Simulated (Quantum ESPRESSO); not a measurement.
# BaO (Fm-3m): converging a phonon run, part 5 of 8

Aim: how the phonons of BaO (Fm-3m) move with one setting, and at what cost.

Quantum ESPRESSO 7.5; DFT LDA, scalar-relativistic, plane waves, PseudoDojo norm-conserving pseudopotentials.

So far. Step 19 (The series together: ecutwfc): The loosest runs are far off; in its optical modes the run next to the reference lies 0.01 cm⁻¹ from it. Step 30 (Zone-centre response, k mesh 12×12×12): The highest optical mode without the LO-TO term lies at 97.9 cm⁻¹, +0.0 from the run before. The relaxed cell has a = 5.452 Å (conventional setting).

The database entry behind the starting cell differs from later determinations by our own check (about 0.7 % short), so it need not match the best structure at ambient conditions.

### 32. Linear response at Γ, k mesh 16×16×16

It starts from a fresh copy of the ground state of step 31.

ph.in

```
phonons
&inputph
   prefix = 'x'
   outdir = './tmp'
   fildyn = 's.dyn'
   tr2_ph = 1.0d-18
   epsil = .true.
/
0.000000000000 0.000000000000 0.000000000000
```

The run is started by

```
$ OMP_NUM_THREADS=1 mpirun -n 8 ph.x -nk 8 -in ph.in > ph.out
```

Output:

```text
[banners, grids, parts of the stress and lines that vanish by symmetry left out]
[banner, memory and clock lines left out]
Program PHONON v.7.5

[...]
Exchange-correlation= PW
                           (   1   4   0   0   0   0   0)
[...]
kinetic-energy cut-off    =      84.0000  Ry
     charge density cut-off    =     336.0000  Ry
     convergence threshold     =      1.0E-18
[...]
Exchange-correlation= PW
                           (   1   4   0   0   0   0   0)
[...]
q = (   0.0000000   0.0000000   0.0000000 )
     49 Sym.Ops. (with q -> -q+G )
     G cutoff =  903.3908  (  28475 G-vectors)     FFT grid: ( 45, 45, 45)
     number of k points=   145
[...]
Mode symmetry, O_h (m-3m)  point group:
[...]
Dielectric constant
[...]
End of electric fields calculation
          Dielectric constant in cartesian axis
          (       4.328434746      -0.000000000      -0.000000000 )
[...]
Ey  (        0.00000        2.79635       -0.00000 )
      Ez  (        0.00000       -0.00000        2.79635 )
           atom    2  O     Mean Z*:       -2.79644
      Ex  (       -2.79644       -0.00000       -0.00000 )
      Ey  (       -0.00000       -2.79644        0.00000 )
      Ez  (       -0.00000        0.00000       -2.79644 )
          Effective charges Sum: Mean:       -0.00009
[...]
Effective charges (d Force / dE) in cartesian axis with asr applied:
           atom    1  Ba    Mean Z*:        2.79639
[...]
atom    2  O     Mean Z*:       -2.79639
[...]
q = (    0.000000000   0.000000000   0.000000000 )
[...]
freq (    1) =       0.017915 [THz] =       0.597588 [cm-1]
     freq (    2) =       0.017915 [THz] =       0.597588 [cm-1]
     freq (    3) =       0.017915 [THz] =       0.597588 [cm-1]
     freq (    4) =       2.934984 [THz] =      97.900531 [cm-1]
     freq (    5) =       2.934984 [THz] =      97.900531 [cm-1]
     freq (    6) =       2.934984 [THz] =      97.900531 [cm-1]
[...]
Mode symmetry, O_h (m-3m)  point group:
     freq (   1-   3) =          0.6  [cm-1]   --> T_1u G_15  G_4- I
     freq (   4-   6) =         97.9  [cm-1]   --> T_1u G_15  G_4- I
```

Wall time 6.1 min (8 MPI ranks of Intel Xeon at 2.70GHz, shared host); 48 min of CPU time.

The highest optical mode without the LO-TO term lies at 97.9 cm⁻¹, -0.0 from the run before.

### 33. The series together: k divisions

No sum rule. Series, by row:

| k divisions (longest) | mode 1 (cm⁻¹) | mode 2 (cm⁻¹) | mode 3 (cm⁻¹) | mode 4 (cm⁻¹) | mode 5 (cm⁻¹) | mode 6 (cm⁻¹) | mean ε∞ | pressure (GPa) | CPU time (s) |
| --- | --- | --- | --- | --- | --- | --- | --- | --- | --- |
| 2 | -330.6 | -330.6 | -330.6 | -0.22 | -0.22 | -0.22 | 8.302 | -0.16 | 263.1 |
| 3 | -62.88 | -62.88 | -62.88 | -0.81 | -0.81 | -0.81 | 4.98 | 0.04 | 267.6 |
| 4 | 0.57 | 0.57 | 0.57 | 78.9 | 78.9 | 78.9 | 4.579 | 0.02 | 357.3 |
| 6 | -0.55 | -0.55 | -0.55 | 96.88 | 96.88 | 96.88 | 4.357 | -0.01 | 388.6 |
| 8 | 1.21 | 1.21 | 1.21 | 97.88 | 97.88 | 97.88 | 4.332 | -0.01 | 1084 |
| 12 | 0.83 | 0.83 | 0.83 | 97.92 | 97.92 | 97.92 | 4.329 | -0.01 | 1802 |
| 16 | 0.6 | 0.6 | 0.6 | 97.9 | 97.9 | 97.9 | 4.328 | -0.01 | 3229 |

Shifts of the modes along the series. The frequency less that of the tightest run, optical mode 1 by k divisions:

| k divisions | frequency less that of the tightest run, optical mode 1 (cm⁻¹) |
| --- | --- |
| 2.00 | -429 |
| 3.00 | -161 |
| 4.00 | -19 |
| 6.00 | -1.02 |
| 8.00 | -0.02 |
| 12.00 | 0.02 |
| 16.00 | 0 |

The loosest runs are far off; in its optical modes the run next to the reference lies 0.02 cm⁻¹ from it.

### 34. Self-consistent run for the response, ecutrho 336 Ry

scf.in

```
&control
   calculation = 'scf'
   prefix = 'x'
   outdir = './tmp'
   pseudo_dir = './pseudo'
   tprnfor = .true.
   tstress = .true.
/
&system
   ibrav = 2
   celldm(1) = 10.30262882
   nat = 2
   ntyp = 2
   ecutwfc = 84.0
   occupations = 'fixed'
   nbnd = 10
/
&electrons
   conv_thr = 1.0d-12
   mixing_beta = 0.7
   electron_maxstep = 100
/
ATOMIC_SPECIES
 Ba    137.3270  Ba.upf
 O      15.9990  O.upf
ATOMIC_POSITIONS crystal
 Ba     0.000000000   0.000000000   0.000000000
 O      0.500000000   0.500000000   0.500000000
K_POINTS automatic
 12 12 12 0 0 0
```

The run is started by

```
$ OMP_NUM_THREADS=1 mpirun -n 8 pw.x -nk 8 -in scf.in > scf.out
```

Output:

```text
[banners, grids, parts of the stress and lines that vanish by symmetry left out]
[banner, memory and clock lines left out]
Program PWSCF v.7.5

[...]
kinetic-energy cutoff     =      84.0000  Ry
     charge density cutoff     =     336.0000  Ry
     scf convergence threshold =      1.0E-12
[...]
Exchange-correlation= SLA  PW   NOGX NOGC
                           (   1   4   0   0   0   0   0)
[...]
48 Sym. Ops., with inversion, found
[...]
number of k points=    72
[...]
End of self-consistent calculation
[...]
highest occupied, lowest unoccupied level (ev):     8.9548   10.6523
!    total energy              =     -89.57546165 Ry
[...]
convergence has been achieved in  18 iterations
[...]
atom    1 type  1   force =     0.00000000    0.00000000    0.00000000
     atom    2 type  2   force =     0.00000000    0.00000000    0.00000000
     Total force =     0.000000     Total SCF correction =     0.000000
[...]
total   stress  (Ry/bohr**3)                   (kbar)     P=       -0.09
[...]
XML data file, charge density, pseudopotentials, collected wavefunctions
```

Run time: 12 s. Hardware: 8 MPI ranks.

### 35. Linear response at Γ, ecutrho 336 Ry

The density cutoff sets the real-space grid. Four times the wave cutoff is exact for the density of norm-conserving files; finer grids help exchange and correlation, core corrections and augmentation charges.

It starts from a fresh copy of the ground state of step 34.

ph.in is that of step 32.

The run is started by

```
$ OMP_NUM_THREADS=1 mpirun -n 8 ph.x -nk 8 -in ph.in > ph.out
```

Output:

```text
[banners, grids, parts of the stress and lines that vanish by symmetry left out]
[banner, memory and clock lines left out]
Program PHONON v.7.5

[...]
Exchange-correlation= PW
                           (   1   4   0   0   0   0   0)
[...]
kinetic-energy cut-off    =      84.0000  Ry
     charge density cut-off    =     336.0000  Ry
     convergence threshold     =      1.0E-18
[...]
Exchange-correlation= PW
                           (   1   4   0   0   0   0   0)
[...]
q = (   0.0000000   0.0000000   0.0000000 )
     49 Sym.Ops. (with q -> -q+G )
     G cutoff =  903.3908  (  28475 G-vectors)     FFT grid: ( 45, 45, 45)
     number of k points=    72
[...]
Mode symmetry, O_h (m-3m)  point group:
[...]
Dielectric constant
[...]
End of electric fields calculation
          Dielectric constant in cartesian axis
          (       4.328509947      -0.000000000       0.000000000 )
[...]
Ey  (        0.00000        2.79628       -0.00000 )
      Ez  (        0.00000       -0.00000        2.79628 )
           atom    2  O     Mean Z*:       -2.79645
      Ex  (       -2.79645        0.00000        0.00000 )
      Ey  (        0.00000       -2.79645       -0.00000 )
      Ez  (        0.00000       -0.00000       -2.79645 )
          Effective charges Sum: Mean:       -0.00016
[...]
Effective charges (d Force / dE) in cartesian axis with asr applied:
           atom    1  Ba    Mean Z*:        2.79637
[...]
atom    2  O     Mean Z*:       -2.79637
[...]
q = (    0.000000000   0.000000000   0.000000000 )
[...]
freq (    1) =       0.024869 [THz] =       0.829540 [cm-1]
     freq (    2) =       0.024869 [THz] =       0.829540 [cm-1]
     freq (    3) =       0.024869 [THz] =       0.829540 [cm-1]
     freq (    4) =       2.935693 [THz] =      97.924179 [cm-1]
     freq (    5) =       2.935693 [THz] =      97.924179 [cm-1]
     freq (    6) =       2.935693 [THz] =      97.924179 [cm-1]
[...]
Mode symmetry, O_h (m-3m)  point group:
     freq (   1-   3) =          0.8  [cm-1]   --> T_1u G_15  G_4- I
     freq (   4-   6) =         97.9  [cm-1]   --> T_1u G_15  G_4- I
```

The job ended after 2.7 min (8 MPI ranks).

The highest optical mode without the LO-TO term lies at 97.9 cm⁻¹.

### 36. Ground state, ecutrho 504 Ry

Edit scf.in of step 34 so:

```diff
@@ -14,2 +14,3 @@
    ecutwfc = 84.0
+   ecutrho = 504.0
    occupations = 'fixed'
```

The run is started by

```
$ OMP_NUM_THREADS=1 mpirun -n 8 pw.x -nk 8 -in scf.in > scf.out
```

Output:

```text
[banners, grids, parts of the stress and lines that vanish by symmetry left out]
[banner, memory and clock lines left out]
Program PWSCF v.7.5

[...]
kinetic-energy cutoff     =      84.0000  Ry
     charge density cutoff     =     504.0000  Ry
     scf convergence threshold =      1.0E-12
[...]
Exchange-correlation= SLA  PW   NOGX NOGC
                           (   1   4   0   0   0   0   0)
[...]
48 Sym. Ops., with inversion, found
[...]
number of k points=    72
[...]
End of self-consistent calculation
[...]
highest occupied, lowest unoccupied level (ev):     8.9548   10.6523
!    total energy              =     -89.57546165 Ry
[...]
convergence has been achieved in  18 iterations
[...]
atom    1 type  1   force =    -0.00000000   -0.00000000   -0.00000000
     atom    2 type  2   force =     0.00000000    0.00000000    0.00000000
     Total force =     0.000000     Total SCF correction =     0.000000
[...]
total   stress  (Ry/bohr**3)                   (kbar)     P=       -0.09
[...]
XML data file, charge density, pseudopotentials, collected wavefunctions
```

Elapsed: 18 s, on 8 MPI ranks; 2.3 min of CPU time.

### 37. Linear response at Γ, ecutrho 504 Ry

It starts from a fresh copy of the ground state of step 36.

ph.in is that of step 35.

The run is started by

```
$ OMP_NUM_THREADS=1 mpirun -n 8 ph.x -nk 8 -in ph.in > ph.out
```

Output:

```text
[banners, grids, parts of the stress and lines that vanish by symmetry left out]
[banner, memory and clock lines left out]
Program PHONON v.7.5

[...]
Exchange-correlation= PW
                           (   1   4   0   0   0   0   0)
[...]
kinetic-energy cut-off    =      84.0000  Ry
     charge density cut-off    =     504.0000  Ry
     convergence threshold     =      1.0E-18
[...]
Exchange-correlation= PW
                           (   1   4   0   0   0   0   0)
[...]
q = (   0.0000000   0.0000000   0.0000000 )
     49 Sym.Ops. (with q -> -q+G )
     G cutoff = 1355.0862  (  52201 G-vectors)     FFT grid: ( 54, 54, 54)
     G cutoff =  903.3908  (  28475 G-vectors)  smooth grid: ( 45, 45, 45)
     number of k points=    72
[...]
Mode symmetry, O_h (m-3m)  point group:
[...]
Dielectric constant
[...]
End of electric fields calculation
          Dielectric constant in cartesian axis
[...]
Ey  (       -0.00000        2.79628        0.00000 )
      Ez  (       -0.00000        0.00000        2.79628 )
           atom    2  O     Mean Z*:       -2.79645
      Ex  (       -2.79645       -0.00000       -0.00000 )
      Ey  (       -0.00000       -2.79645        0.00000 )
      Ez  (       -0.00000        0.00000       -2.79645 )
          Effective charges Sum: Mean:       -0.00016
[...]
Effective charges (d Force / dE) in cartesian axis with asr applied:
           atom    1  Ba    Mean Z*:        2.79637
[...]
atom    2  O     Mean Z*:       -2.79637
[...]
q = (    0.000000000   0.000000000   0.000000000 )
[...]
freq (    1) =       0.026712 [THz] =       0.891030 [cm-1]
     freq (    2) =       0.026712 [THz] =       0.891030 [cm-1]
     freq (    3) =       0.026712 [THz] =       0.891030 [cm-1]
     freq (    4) =       2.935832 [THz] =      97.928805 [cm-1]
     freq (    5) =       2.935832 [THz] =      97.928805 [cm-1]
     freq (    6) =       2.935832 [THz] =      97.928805 [cm-1]
[...]
Mode symmetry, O_h (m-3m)  point group:
     freq (   1-   3) =          0.9  [cm-1]   --> T_1u G_15  G_4- I
     freq (   4-   6) =         97.9  [cm-1]   --> T_1u G_15  G_4- I
```

The job ended after 3.8 min (8 MPI ranks; 30 min of CPU time).

The highest optical mode without the LO-TO term lies at 97.9 cm⁻¹, +0.0 from the run before.

### 38. Self-consistent run for the response, ecutrho 672 Ry

Edit scf.in of step 36 so:

```diff
@@ -14,3 +14,3 @@
    ecutwfc = 84.0
-   ecutrho = 504.0
+   ecutrho = 672.0
    occupations = 'fixed'
```

The run is started by

```
$ OMP_NUM_THREADS=1 mpirun -n 8 pw.x -nk 8 -in scf.in > scf.out
```

Output:

```text
[banners, grids, parts of the stress and lines that vanish by symmetry left out]
[banner, memory and clock lines left out]
Program PWSCF v.7.5

[...]
kinetic-energy cutoff     =      84.0000  Ry
     charge density cutoff     =     672.0000  Ry
     scf convergence threshold =      1.0E-12
[...]
Exchange-correlation= SLA  PW   NOGX NOGC
                           (   1   4   0   0   0   0   0)
[...]
48 Sym. Ops., with inversion, found
[...]
number of k points=    72
[...]
End of self-consistent calculation
[...]
highest occupied, lowest unoccupied level (ev):     8.9548   10.6523
!    total energy              =     -89.57546165 Ry
[...]
convergence has been achieved in  18 iterations
[...]
atom    1 type  1   force =    -0.00000000   -0.00000000   -0.00000000
     atom    2 type  2   force =     0.00000000    0.00000000   -0.00000000
     Total force =     0.000000     Total SCF correction =     0.000000
[...]
total   stress  (Ry/bohr**3)                   (kbar)     P=       -0.09
[...]
XML data file, charge density, pseudopotentials, collected wavefunctions
```

Wall time 18 s (8 MPI ranks); 2.4 min of CPU time.

### 39. Linear response at Γ, ecutrho 672 Ry

It starts from a fresh copy of the ground state of step 38.

ph.in is that of step 37.

The run is started by

```
$ OMP_NUM_THREADS=1 mpirun -n 8 ph.x -nk 8 -in ph.in > ph.out
```

Output:

```text
[banners, grids, parts of the stress and lines that vanish by symmetry left out]
[banner, memory and clock lines left out]
Program PHONON v.7.5

[...]
Exchange-correlation= PW
                           (   1   4   0   0   0   0   0)
[...]
kinetic-energy cut-off    =      84.0000  Ry
     charge density cut-off    =     672.0000  Ry
     convergence threshold     =      1.0E-18
[...]
Exchange-correlation= PW
                           (   1   4   0   0   0   0   0)
[...]
q = (   0.0000000   0.0000000   0.0000000 )
     49 Sym.Ops. (with q -> -q+G )
     G cutoff = 1806.7815  (  80251 G-vectors)     FFT grid: ( 64, 64, 64)
     G cutoff =  903.3908  (  28475 G-vectors)  smooth grid: ( 45, 45, 45)
     number of k points=    72
[...]
Mode symmetry, O_h (m-3m)  point group:
[...]
Dielectric constant
[...]
End of electric fields calculation
          Dielectric constant in cartesian axis
[...]
Ey  (        0.00000        2.79628       -0.00000 )
      Ez  (        0.00000       -0.00000        2.79628 )
           atom    2  O     Mean Z*:       -2.79645
      Ex  (       -2.79645       -0.00000       -0.00000 )
      Ey  (       -0.00000       -2.79645        0.00000 )
      Ez  (       -0.00000        0.00000       -2.79645 )
          Effective charges Sum: Mean:       -0.00016
[...]
Effective charges (d Force / dE) in cartesian axis with asr applied:
           atom    1  Ba    Mean Z*:        2.79637
[...]
atom    2  O     Mean Z*:       -2.79637
[...]
q = (    0.000000000   0.000000000   0.000000000 )
[...]
freq (    1) =       0.054281 [THz] =       1.810604 [cm-1]
     freq (    2) =       0.054281 [THz] =       1.810604 [cm-1]
     freq (    3) =       0.054281 [THz] =       1.810604 [cm-1]
     freq (    4) =       2.935432 [THz] =      97.915478 [cm-1]
     freq (    5) =       2.935432 [THz] =      97.915478 [cm-1]
     freq (    6) =       2.935432 [THz] =      97.915478 [cm-1]
[...]
Mode symmetry, O_h (m-3m)  point group:
     freq (   1-   3) =          1.8  [cm-1]   --> T_1u G_15  G_4- I
     freq (   4-   6) =         97.9  [cm-1]   --> T_1u G_15  G_4- I
```

Elapsed: 3.8 min, on 8 MPI ranks.

The highest optical mode without the LO-TO term lies at 97.9 cm⁻¹, -0.0 from the run before.

### 40. Ground state, ecutrho 840 Ry

Edit scf.in of step 38 so:

```diff
@@ -14,3 +14,3 @@
    ecutwfc = 84.0
-   ecutrho = 672.0
+   ecutrho = 840.0
    occupations = 'fixed'
```

The run is started by

```
$ OMP_NUM_THREADS=1 mpirun -n 8 pw.x -nk 8 -in scf.in > scf.out
```

Output:

```text
[banners, grids, parts of the stress and lines that vanish by symmetry left out]
[banner, memory and clock lines left out]
Program PWSCF v.7.5

[...]
kinetic-energy cutoff     =      84.0000  Ry
     charge density cutoff     =     840.0000  Ry
     scf convergence threshold =      1.0E-12
[...]
Exchange-correlation= SLA  PW   NOGX NOGC
                           (   1   4   0   0   0   0   0)
[...]
48 Sym. Ops., with inversion, found
[...]
number of k points=    72
[...]
End of self-consistent calculation
[...]
highest occupied, lowest unoccupied level (ev):     8.9548   10.6523
!    total energy              =     -89.57546165 Ry
[...]
convergence has been achieved in  18 iterations
[...]
atom    1 type  1   force =     0.00000000    0.00000000   -0.00000000
     atom    2 type  2   force =     0.00000000    0.00000000    0.00000000
     Total force =     0.000000     Total SCF correction =     0.000000
[...]
total   stress  (Ry/bohr**3)                   (kbar)     P=       -0.09
[...]
XML data file, charge density, pseudopotentials, collected wavefunctions
```

The job ended after 17 s (8 MPI ranks).

### 41. Zone-centre response, ecutrho 840 Ry

It starts from a fresh copy of the ground state of step 40.

ph.in is that of step 39.

The run is started by

```
$ OMP_NUM_THREADS=1 mpirun -n 8 ph.x -nk 8 -in ph.in > ph.out
```

Output:

```text
[banners, grids, parts of the stress and lines that vanish by symmetry left out]
[banner, memory and clock lines left out]
Program PHONON v.7.5

[...]
Exchange-correlation= PW
                           (   1   4   0   0   0   0   0)
[...]
kinetic-energy cut-off    =      84.0000  Ry
     charge density cut-off    =     840.0000  Ry
     convergence threshold     =      1.0E-18
[...]
Exchange-correlation= PW
                           (   1   4   0   0   0   0   0)
[...]
q = (   0.0000000   0.0000000   0.0000000 )
     49 Sym.Ops. (with q -> -q+G )
     G cutoff = 2258.4769  ( 112123 G-vectors)     FFT grid: ( 72, 72, 72)
     G cutoff =  903.3908  (  28475 G-vectors)  smooth grid: ( 45, 45, 45)
     number of k points=    72
[...]
Mode symmetry, O_h (m-3m)  point group:
[...]
Dielectric constant
[...]
End of electric fields calculation
          Dielectric constant in cartesian axis
[...]
Ey  (       -0.00000        2.79628        0.00000 )
      Ez  (        0.00000        0.00000        2.79628 )
           atom    2  O     Mean Z*:       -2.79645
      Ex  (       -2.79645       -0.00000       -0.00000 )
      Ey  (       -0.00000       -2.79645        0.00000 )
      Ez  (       -0.00000        0.00000       -2.79645 )
          Effective charges Sum: Mean:       -0.00016
[...]
Effective charges (d Force / dE) in cartesian axis with asr applied:
           atom    1  Ba    Mean Z*:        2.79637
[...]
atom    2  O     Mean Z*:       -2.79637
[...]
q = (    0.000000000   0.000000000   0.000000000 )
[...]
freq (    1) =       0.054282 [THz] =       1.810656 [cm-1]
     freq (    2) =       0.054282 [THz] =       1.810656 [cm-1]
     freq (    3) =       0.054282 [THz] =       1.810656 [cm-1]
     freq (    4) =       2.935432 [THz] =      97.915477 [cm-1]
     freq (    5) =       2.935432 [THz] =      97.915477 [cm-1]
     freq (    6) =       2.935432 [THz] =      97.915477 [cm-1]
[...]
Mode symmetry, O_h (m-3m)  point group:
     freq (   1-   3) =          1.8  [cm-1]   --> T_1u G_15  G_4- I
     freq (   4-   6) =         97.9  [cm-1]   --> T_1u G_15  G_4- I
```

The job ended after 3.3 min (8 MPI ranks; 26 min of CPU time).

The highest optical mode without the LO-TO term lies at 97.9 cm⁻¹, +0.0 from the run before.

### 42. Ground state, ecutrho 1008 Ry

Edit scf.in of step 40 so:

```diff
@@ -14,3 +14,3 @@
    ecutwfc = 84.0
-   ecutrho = 840.0
+   ecutrho = 1008.0
    occupations = 'fixed'
```

The run is started by

```
$ OMP_NUM_THREADS=1 mpirun -n 8 pw.x -nk 8 -in scf.in > scf.out
```

Output:

```text
[banners, grids, parts of the stress and lines that vanish by symmetry left out]
[banner, memory and clock lines left out]
Program PWSCF v.7.5

[...]
kinetic-energy cutoff     =      84.0000  Ry
     charge density cutoff     =    1008.0000  Ry
     scf convergence threshold =      1.0E-12
[...]
Exchange-correlation= SLA  PW   NOGX NOGC
                           (   1   4   0   0   0   0   0)
[...]
48 Sym. Ops., with inversion, found
[...]
number of k points=    72
[...]
End of self-consistent calculation
[...]
highest occupied, lowest unoccupied level (ev):     8.9548   10.6523
!    total energy              =     -89.57546165 Ry
[...]
convergence has been achieved in  18 iterations
[...]
atom    1 type  1   force =    -0.00000000   -0.00000000    0.00000000
     atom    2 type  2   force =     0.00000000   -0.00000000    0.00000000
     Total force =     0.000000     Total SCF correction =     0.000000
[...]
total   stress  (Ry/bohr**3)                   (kbar)     P=       -0.09
[...]
XML data file, charge density, pseudopotentials, collected wavefunctions
```

It took 14 s on 8 MPI ranks; 1.8 min of CPU time.

[end of part 5 of 8]

[Host names and launcher messages were left out of these logs when they were recorded.]

[Logs are printed without paths, hosts, clocks, repeated set-up lines and the standing remarks that a program may print on its own settings, such as how far it seeks lower states.]

[Hosts, paths, dates, database ids (printed as entryN), source tags and the programs' standing remarks are cut or masked in the printed files.]
